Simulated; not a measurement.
# NbSeS monolayer: trends of the computed U, part 2 of 2

Wanted: U for Nb in NbSeS monolayer without fitting to experiment, with its cost and its spread between recipes.

functionals named at each step; plane waves, U on orthogonalised atomic orbitals unless named otherwise, collinear spin, no spin–orbit coupling.

So far, computed U (eV): step 3 (PBE, q-mesh 3×3×1, PBE+U(LR)) 2.92; step 11 (PBE, q-mesh 3×3×1, strain in the plane to area × 0.96, PBE+U(LR)) 2.93; step 12 (PBE, q-mesh 3×3×1, 0.25 electrons a magnetic atom, PBE+U(LR)) 2.99; step 13 (PBE, q-mesh 3×3×1, strain in the plane to area × 0.92, PBE+U(LR)) 2.97; step 14 (PBEsol, q-mesh 3×3×1, PBEsol+U(LR)) 2.93.

### 15. LDA, q-mesh 3×3×1

input.yaml reads:

```yaml
crystal:
  lattice:
    - [3.436156854, 2.89e-07, 0.0]
    - [-1.718078677, 2.975798982, 0.0]
    - [0.0, 0.0, 18.228785]
  atoms:
    - { symbol: Nb, position: [0.0, 0.0, 0.505791], spin: 0.5 }
    - { symbol: Se, position: [0.333333333, 0.666666667, 0.411437] }
    - { symbol: S, position: [0.333333333, 0.666666667, 0.588563] }
magnetization:
  spin_polarized: true
kpoints:
  mp_grid: { grid: [6, 6, 1] }
hamiltonian:
  xc: lda
  hubbard:
    sites: [{ species: Nb, l: d, u_eff: linear-response }]
    projectors: ortho-atomic
    lr: { qmesh: [3, 3, 1] }
scf:
  occupations: { method: fermi_dirac, width: 0.05 }
output:
  eigenvalues: true
```

The run is started by

```bash
$ dft run input.yaml --threads 4 --pin off --max-ram 8192MiB --backend cpu --events-out ev --progress --plain --runs-dir out
```

Run time: 25 s. Hardware: 4 threads of Arm Neoverse V1, shared host; peak memory 0.69 GiB.

Bare and screened response, and U:

```
site  electrons  χ₀ (1/eV)  χ (1/eV)  U (eV)
 Nb1      4.104     -1.463   -0.2700    3.01
```

For Nb1 the on-site elements alone give 1/χ₀ − 1/χ = 3.02 eV, the inverses of the full matrices 2.97 eV, and the program reports 3.01 eV, after an interpolation towards a dense mesh that it makes on unshifted meshes and on single cells of several shells. The state, moments and gap printed next belong to the closing SCF at this U.

Read from the output:

* magnetization: 0.981 μB
* final state: ferromagnetic
* largest moment: 0.619 μB

U on Nb is 3.01 eV here against 2.93 eV (+3 %) in the run that differs in the functional alone (PBEsol, q-mesh 3×3×1), at 1.1 times its CPU time. The responses were measured on unlike states (moments lost against chosen order), so the shift is not from that alone.

The run lost its typed moments on the way, so U belongs to another state than the closing one.

The run warns that the state on which the response was measured is in doubt.

### 16. PBE, q-mesh 3×3×1, no spin

The response belongs to the state on which it is measured, so another spin state can give another U.

input.yaml: that of step 15 with these lines changed.

```diff
@@ -6,7 +6,5 @@
   atoms:
-    - { symbol: Nb, position: [0.0, 0.0, 0.505791], spin: 0.5 }
+    - { symbol: Nb, position: [0.0, 0.0, 0.505791] }
     - { symbol: Se, position: [0.333333333, 0.666666667, 0.411437] }
     - { symbol: S, position: [0.333333333, 0.666666667, 0.588563] }
-magnetization:
-  spin_polarized: true
 kpoints:
@@ -14,3 +12,3 @@
 hamiltonian:
-  xc: lda
+  xc: pbe
   hubbard:
@@ -23 +21,3 @@
   eigenvalues: true
+magnetization:
+  spin_polarized: false
```

It took 9.7 s on 4 threads; peak memory 0.56 GiB; 36 s of CPU time.

Site by site:

```
site  electrons  χ₀ (1/eV)  χ (1/eV)  U (eV)
 Nb1      4.087     -1.466   -0.2719    2.98
```

For Nb1 the on-site elements alone give 1/χ₀ − 1/χ = 3.00 eV, the inverses of the full matrices 2.94 eV, and the program reports 2.98 eV, after an interpolation towards a dense mesh that it makes on unshifted meshes and on single cells of several shells. The state, moments and gap printed next belong to the closing SCF at this U.

This step gave:

* magnetization: 0 μB
* final state: non-magnetic

U on Nb is 2.98 eV here against 2.92 eV (+2 %) in the run that differs in the spin state alone (PBE, q-mesh 3×3×1), at 0.41 times its CPU time.

Spin is switched off in this run, so a non-magnetic state is imposed, not found.

### 17. PBE, q-mesh 3×3×1, from U = 6 eV

input.yaml reads:

```yaml
crystal:
  lattice:
    - [3.436156854, 2.89e-07, 0.0]
    - [-1.718078677, 2.975798982, 0.0]
    - [0.0, 0.0, 18.228785]
  atoms:
    - { symbol: Nb, position: [0.0, 0.0, 0.505791], spin: 0.5 }
    - { symbol: Se, position: [0.333333333, 0.666666667, 0.411437] }
    - { symbol: S, position: [0.333333333, 0.666666667, 0.588563] }
magnetization:
  spin_polarized: true
kpoints:
  mp_grid: { grid: [6, 6, 1] }
hamiltonian:
  xc: pbe
  hubbard:
    sites: [{ species: Nb, l: d, u_eff: linear-response, starting_u: 6.0 }]
    projectors: ortho-atomic
    lr: { qmesh: [3, 3, 1] }
scf:
  occupations: { method: fermi_dirac, width: 0.05 }
output:
  eigenvalues: true
```

Wall time 20 s (4 threads); peak memory 0.7 GiB; 77 s of CPU time.

Site by site:

```
site  electrons  χ₀ (1/eV)  χ (1/eV)  U (eV)
 Nb1      3.921    -0.7435   -0.2363    2.88
```

For Nb1 the on-site elements alone give 1/χ₀ − 1/χ = 2.89 eV, the inverses of the full matrices 2.88 eV, and the program reports 2.88 eV. The state, moments and gap printed next belong to the closing SCF at this U.

This step gave:

- magnetization: 0.999 μB
- final state: ferromagnetic
- largest moment: 0.664 μB

U on Nb is 2.88 eV here against 2.87 eV (+0.3 %) in the run that differs in the starting U alone (PBE, q-mesh 3×3×1, from U = 3 eV), at 1.0 times its CPU time.

### 18. Comparison

```
                                                  run  k-mesh  state of the response  U(Nb) (eV)  largest moment at that U (μB)  CPU time
                                    PBE, q-mesh 3×3×1   6×6×1           chosen order        2.92                           0.67      86 s
                   PBE, q-mesh 3×3×1, from U = 1.5 eV   6×6×1           chosen order        2.86                           0.66      79 s
PBE, q-mesh 2×2×1, strain in the plane to area × 1.08   6×6×1           chosen order        2.85                           0.74      64 s
                   PBE, q-mesh 3×3×1, from U = 4.5 eV   6×6×1           chosen order        2.88                           0.66      76 s
PBE, q-mesh 2×2×1, strain in the plane to area × 1.04   6×6×1           chosen order        2.84                           0.70      64 s
                     PBE, q-mesh 3×3×1, from U = 3 eV   6×6×1           chosen order        2.87                           0.66      76 s
        PBE, q-mesh 3×3×1, 0.25 holes a magnetic atom   6×6×1           chosen order        2.90                           0.54      93 s
PBE, q-mesh 3×3×1, strain in the plane to area × 0.96   6×6×1           chosen order        2.93                           0.63      82 s
    PBE, q-mesh 3×3×1, 0.25 electrons a magnetic atom   6×6×1           moments lost        2.99                           0.50      92 s
PBE, q-mesh 3×3×1, strain in the plane to area × 0.92   6×6×1           chosen order        2.97                           0.59      92 s
                                 PBEsol, q-mesh 3×3×1   6×6×1           chosen order        2.93                           0.65      87 s
                                    LDA, q-mesh 3×3×1   6×6×1           moments lost        3.01                           0.62      94 s
                           PBE, q-mesh 3×3×1, no spin   6×6×1      spin switched off        2.98                              -      36 s
                     PBE, q-mesh 3×3×1, from U = 6 eV   6×6×1           chosen order        2.88                           0.66      77 s
```

### 19. Results

| Property | Result |
| --- | --- |
| range of U(Nb) over these recipes | 2.84 to 3.01 eV |

In words: Linear response puts U for Nb in NbSeS monolayer at 2.9 eV (PBE, q-mesh 3×3×1), and the recipes tried spread from 2.8 to 3.0 eV. U out against U in: 2.86 at 1.5, 2.87 at 3, 2.88 at 4.5 and 2.88 at 6 eV; the two meet near 2.9 eV. Runs that lost their moments belong to another state, which is part of the spread. The magnetic states on which the responses were measured: chosen order, moments lost and spin switched off; 2 starts finished among the 2 run to choose the order. Where spin is off, a magnetic state at the computed U was not tried and could lie lower.

[Logs and program files are shortened in this print: banners, set-up blocks, solver, clock and traceback lines can be left out without a mark of their own.]

[Logs are printed without paths, hosts, clocks, repeated set-up lines and the standing remarks that a program may print on its own settings, such as how far it seeks lower states.]

[Hosts, paths, dates, database ids (printed as entryN), source tags and the programs' standing remarks are cut or masked in the printed files.]

[Where a cell is said to come from a database of computed structures, the database is the Materials Project.]
